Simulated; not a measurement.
# Magnetic state of Fe3Si from several starts

A self-consistent run ends on one state, which hangs on the start. Several orders of Fe3Si are therefore started and their energies compared.

Method: PBEsol; plane-wave spin-polarised DFT, collinear, default PAW files, self-consistent single point.

Report form: the programs' logs are mostly left out.

### Step 1. Set-up

The structure is tetragonal, space group P4/mmm (No. 123). The conventional cell has a = 2.836 Å, b = 2.836 Å, c = 5.507 Å, α = 90.00°, β = 90.00°, γ = 90.00°. Fe has 4 Si at 2.41 Å and 5 Fe at 2.46 to 2.67 Å nearest. Fe has 8 Fe at 2.46 Å and 2 Si at 2.75 Å nearest. Nearest to Si lie 10 Fe at 2.41 to 2.75 Å. Farther neighbours are not listed.

### Step 2. Start 1: ferro +++

The first start has every moment pointing the same way.

input.yaml reads:

```yaml
crystal:
  lattice:
    - [2.835638, 0.0, 0.0]
    - [0.0, 2.835638, 0.0]
    - [0.0, 0.0, 5.507041]
  atoms:
    - { symbol: Fe, position: [0.5, 0.5, 0.757765], spin: 2.8 }
    - { symbol: Fe, position: [0.0, 0.0, 0.5], spin: 2.8 }
    - { symbol: Fe, position: [0.5, 0.5, 0.242235], spin: 2.8 }
    - { symbol: Si, position: [0.0, 0.0, 0.0] }
magnetization:
  spin_polarized: true
kpoints:
  mp_grid: { grid: [12, 12, 6] }
hamiltonian:
  xc: pbesol
scf:
  occupations: { method: fermi_dirac, width: 0.15 }
  lower_state_search: "off"
checkpoint:
  write: ground.run
  compress: false
  write_wavefunctions: false
  write_every: 100000
```

Run with:

```console
> dft run input.yaml --threads 2 --pin off --max-ram 5120MiB --backend cpu --events-out ev --progress --plain --runs-dir out
```

Elapsed: 20 s, on 2 threads of Arm Neoverse V1, shared host; peak memory 0.49 GiB.

Site moment by atom:

```
atom  site moment (μB)
 Fe1              1.15
 Fe2              2.58
 Fe3              1.15
 Si4             -0.05
```

The run ends ferromagnetic, with moments up to 2.58 μB.

### Step 3. Run 2 (antiferro q=(1/2,1/2,1/2) +−+−+−)

Wavevectors q are in fractions of the reciprocal vectors of the first cell as typed.

Opposed moments come next.

The cell is doubled to 8 atoms to hold this order.

input.yaml, the sections that differ from step 2:

```yaml
crystal:
  lattice:
    - [5.671276, 0.0, 0.0]
    - [2.835638, 2.835638, 0.0]
    - [2.835638, 0.0, 5.507041]
  atoms:
    - { symbol: Fe, position: [0.6211175, 0.5, 0.757765], spin: 2.8 }
    - { symbol: Fe, position: [0.1211175, 0.5, 0.757765], spin: -2.8 }
    - { symbol: Fe, position: [0.75, 0.0, 0.5], spin: 2.8 }
    - { symbol: Fe, position: [0.25, 0.0, 0.5], spin: -2.8 }
    - { symbol: Fe, position: [0.8788825, 0.5, 0.242235], spin: 2.8 }
    - { symbol: Fe, position: [0.3788825, 0.5, 0.242235], spin: -2.8 }
    - { symbol: Si, position: [0.0, 0.0, 0.0] }
    - { symbol: Si, position: [0.5, 0.0, 0.0] }
kpoints:
  mp_grid: { grid: [12, 12, 12] }
# magnetization, hamiltonian, scf, checkpoint: as in step 2
```

Run time: 2.5 min. Hardware: 2 threads; peak memory 1.9 GiB; 4.9 min of CPU time.

Site moment by atom:

```
atom  site moment (μB)
 Fe1              0.00
 Fe2              0.00
 Fe3              2.53
 Fe4             -2.53
 Fe5              0.00
 Fe6              0.00
 Si7              0.00
 Si8              0.00
```

The run ends antiferromagnetic, with moments up to 2.53 μB; some typed moments fell under 0.15 μB, 40.9 meV an atom above the first run in free energy.

### Step 4. Start 3: antiferro q=(0,0,1/2) +−−++−

The density is converged from the given moments; the state reached depends on that start.

The cell is doubled to 8 atoms to hold this order.

This run holds the same structure in another cell (a 5.671 → 2.836 Å, b 4.010 → 2.836 Å, c 6.194 → 11.014 Å, α 71.1 → 90.0°, β 62.8 → 90.0°, γ 45.0 → 90.0°).

input.yaml, the sections that differ from step 3:

```yaml
crystal:
  lattice:
    - [2.835638, 0.0, 0.0]
    - [0.0, 2.835638, 0.0]
    - [0.0, 0.0, 11.014082]
  atoms:
    - { symbol: Fe, position: [0.5, 0.5, 0.3788825], spin: 2.8 }
    - { symbol: Fe, position: [0.5, 0.5, 0.8788825], spin: -2.8 }
    - { symbol: Fe, position: [0.0, 0.0, 0.25], spin: -2.8 }
    - { symbol: Fe, position: [0.0, 0.0, 0.75], spin: 2.8 }
    - { symbol: Fe, position: [0.5, 0.5, 0.1211175], spin: 2.8 }
    - { symbol: Fe, position: [0.5, 0.5, 0.6211175], spin: -2.8 }
    - { symbol: Si, position: [0.0, 0.0, 0.0] }
    - { symbol: Si, position: [0.0, 0.0, 0.5] }
kpoints:
  mp_grid: { grid: [12, 12, 3] }
# magnetization, hamiltonian, scf, checkpoint: as in step 3
```

Wall time 85 s (2 threads); peak memory 0.73 GiB; 2.8 min of CPU time.

Site moment by atom:

```
atom  site moment (μB)
 Fe1             -1.21
 Fe2              1.21
 Fe3             -2.60
 Fe4              2.60
 Fe5             -1.21
 Fe6              1.21
 Si7              0.00
 Si8              0.00
```

The run ends antiferromagnetic, with moments up to 2.60 μB; some typed moments turned over, 9.18 meV an atom below the first run in free energy.

### Step 5. Start 4: antiferro q=(0,1/2,1/2) +−+−−+

This order needs a doubled cell of 8 atoms.

This run holds the same structure in another cell (b 2.836 → 5.671 Å, c 11.014 → 6.194 Å, α 90.0 → 62.8°).

input.yaml, the sections that differ from step 4:

```yaml
crystal:
  lattice:
    - [2.835638, 0.0, 0.0]
    - [0.0, 5.671276, 0.0]
    - [0.0, 2.835638, 5.507041]
  atoms:
    - { symbol: Fe, position: [0.5, 0.8711175, 0.757765], spin: 2.8 }
    - { symbol: Fe, position: [0.5, 0.3711175, 0.757765], spin: -2.8 }
    - { symbol: Fe, position: [0.0, 0.75, 0.5], spin: 2.8 }
    - { symbol: Fe, position: [0.0, 0.25, 0.5], spin: -2.8 }
    - { symbol: Fe, position: [0.5, 0.1288825, 0.242235], spin: -2.8 }
    - { symbol: Fe, position: [0.5, 0.6288825, 0.242235], spin: 2.8 }
    - { symbol: Si, position: [0.0, 0.0, 0.0] }
    - { symbol: Si, position: [0.0, 0.5, 0.0] }
kpoints:
  mp_grid: { grid: [12, 7, 6] }
# magnetization, hamiltonian, scf, checkpoint: as in step 4
```

Wall time 90 s (2 threads); peak memory 1.2 GiB.

The run ends antiferromagnetic, with moments up to 2.56 μB; some typed moments fell under 0.15 μB, 47.1 meV an atom above the first run in free energy.

### Step 6. Run 5 (antiferro q=(1/2,1/2,1/2) +−+−−+)

The cell is doubled to 8 atoms to hold this order.

input.yaml, the sections that differ from step 5:

```yaml
crystal:
  lattice:
    - [5.671276, 0.0, 0.0]
    - [2.835638, 2.835638, 0.0]
    - [2.835638, 0.0, 5.507041]
  atoms:
    - { symbol: Fe, position: [0.6211175, 0.5, 0.757765], spin: 2.8 }
    - { symbol: Fe, position: [0.1211175, 0.5, 0.757765], spin: -2.8 }
    - { symbol: Fe, position: [0.75, 0.0, 0.5], spin: 2.8 }
    - { symbol: Fe, position: [0.25, 0.0, 0.5], spin: -2.8 }
    - { symbol: Fe, position: [0.8788825, 0.5, 0.242235], spin: -2.8 }
    - { symbol: Fe, position: [0.3788825, 0.5, 0.242235], spin: 2.8 }
    - { symbol: Si, position: [0.0, 0.0, 0.0] }
    - { symbol: Si, position: [0.5, 0.0, 0.0] }
kpoints:
  mp_grid: { grid: [12, 12, 12] }
# magnetization, hamiltonian, scf, checkpoint: as in step 5
```

Elapsed: 2.9 min, on 2 threads; peak memory 1.3 GiB.

The run ends antiferromagnetic, with moments up to 2.53 μB; some typed moments fell under 0.15 μB, 40.9 meV an atom above the first run in free energy.

### Step 7. Run 6 (antiferro q=(0,0,1/2) +−+−−+)

The cell is doubled to 8 atoms to hold this order.

input.yaml, the sections that differ from step 6:

```yaml
crystal:
  lattice:
    - [2.835638, 0.0, 0.0]
    - [0.0, 2.835638, 0.0]
    - [0.0, 0.0, 11.014082]
  atoms:
    - { symbol: Fe, position: [0.5, 0.5, 0.3788825], spin: 2.8 }
    - { symbol: Fe, position: [0.5, 0.5, 0.8788825], spin: -2.8 }
    - { symbol: Fe, position: [0.0, 0.0, 0.25], spin: 2.8 }
    - { symbol: Fe, position: [0.0, 0.0, 0.75], spin: -2.8 }
    - { symbol: Fe, position: [0.5, 0.5, 0.1211175], spin: -2.8 }
    - { symbol: Fe, position: [0.5, 0.5, 0.6211175], spin: 2.8 }
    - { symbol: Si, position: [0.0, 0.0, 0.0] }
    - { symbol: Si, position: [0.0, 0.0, 0.5] }
kpoints:
  mp_grid: { grid: [12, 12, 3] }
# magnetization, hamiltonian, scf, checkpoint: as in step 6
```

Run time: 2.2 min. Hardware: 2 threads; peak memory 0.73 GiB.

The run ends antiferromagnetic, with moments up to 2.60 μB; some typed moments turned over, 9.18 meV an atom below the first run in free energy.

### Step 8. Ranking

Lowest of the starts tried; no proof of the ground state; «order kept» is no where a typed moment turned over or fell under 0.15 μB. Ranking, by row:

```
                     typed order        final state  order kept  energy over the lowest (meV an atom)  energy (meV a magnetic atom)  largest moment (μB)  net moment (μB a cell)  atoms
    antiferro q=(0,0,1/2) +-+--+  antiferromagnetic          no                                     0                             0                2.596                       0      8
    antiferro q=(0,0,1/2) +--++-  antiferromagnetic          no                                     0                             0                2.596                       0      8
                       ferro +++      ferromagnetic         yes                                 9.183                         12.24                2.581                   4.745      4
antiferro q=(1/2,1/2,1/2) +-+--+  antiferromagnetic          no                                  50.1                          66.8                2.526                       0      8
antiferro q=(1/2,1/2,1/2) +-+-+-  antiferromagnetic          no                                  50.1                          66.8                2.526                       0      8
  antiferro q=(0,1/2,1/2) +-+--+  antiferromagnetic          no                                 56.24                         74.99                 2.56                       0      8
```

### Step 9. Outcome

| Property | Result |
| --- | --- |
| lowest state found | antiferromagnetic (typed antiferro q=(0,0,1/2) +−+−−+) |
| largest site moment in that state | 2.60 μB |
| net moment a cell in that state | 0 μB |
| next state | ferromagnetic, 12.2 meV a magnetic atom higher |

What this shows: Of the runs that finished, the antiferromagnetic state from the start «antiferro q=(0,0,1/2) +−+−−+» lies lowest, with moments up to 2.60 μB, 12 meV a magnetic atom below the next, a ferromagnetic state. 5 of 6 starts lost or turned typed moments, so their energies belong to the state reached, not the one typed. These are free energies at a smearing of 0.15 eV; extrapolated to zero width the step to the next state is 17.0 meV a magnetic atom.

Caveats: The k meshes of the cells are not all equivalent, which blurs small differences. Only free energies at a smearing of 0.15 eV are compared; with states at the Fermi level the differences shift at zero width. Only 4 distinct collinear end states were compared; further patterns, canted and longer-period orders are not in the ranking. The cell is a computed entry of a database, at its computed volume; whether it is the phase that this substance takes at low temperature was not checked, so the results belong to this structure alone. The program's own search for lower states was off in the run that this rests on.

[Logs and program files are shortened in this print: banners, set-up blocks, solver, clock and traceback lines can be left out without a mark of their own.]

[Logs are printed without paths, hosts, clocks, repeated set-up lines and the standing remarks that a program may print on its own settings, such as how far it seeks lower states.]

[Hosts, paths, dates, database ids (printed as entryN), source tags and the programs' standing remarks are cut or masked in the printed files.]

[Where a cell is said to come from a database of computed structures, the database is the Materials Project.]
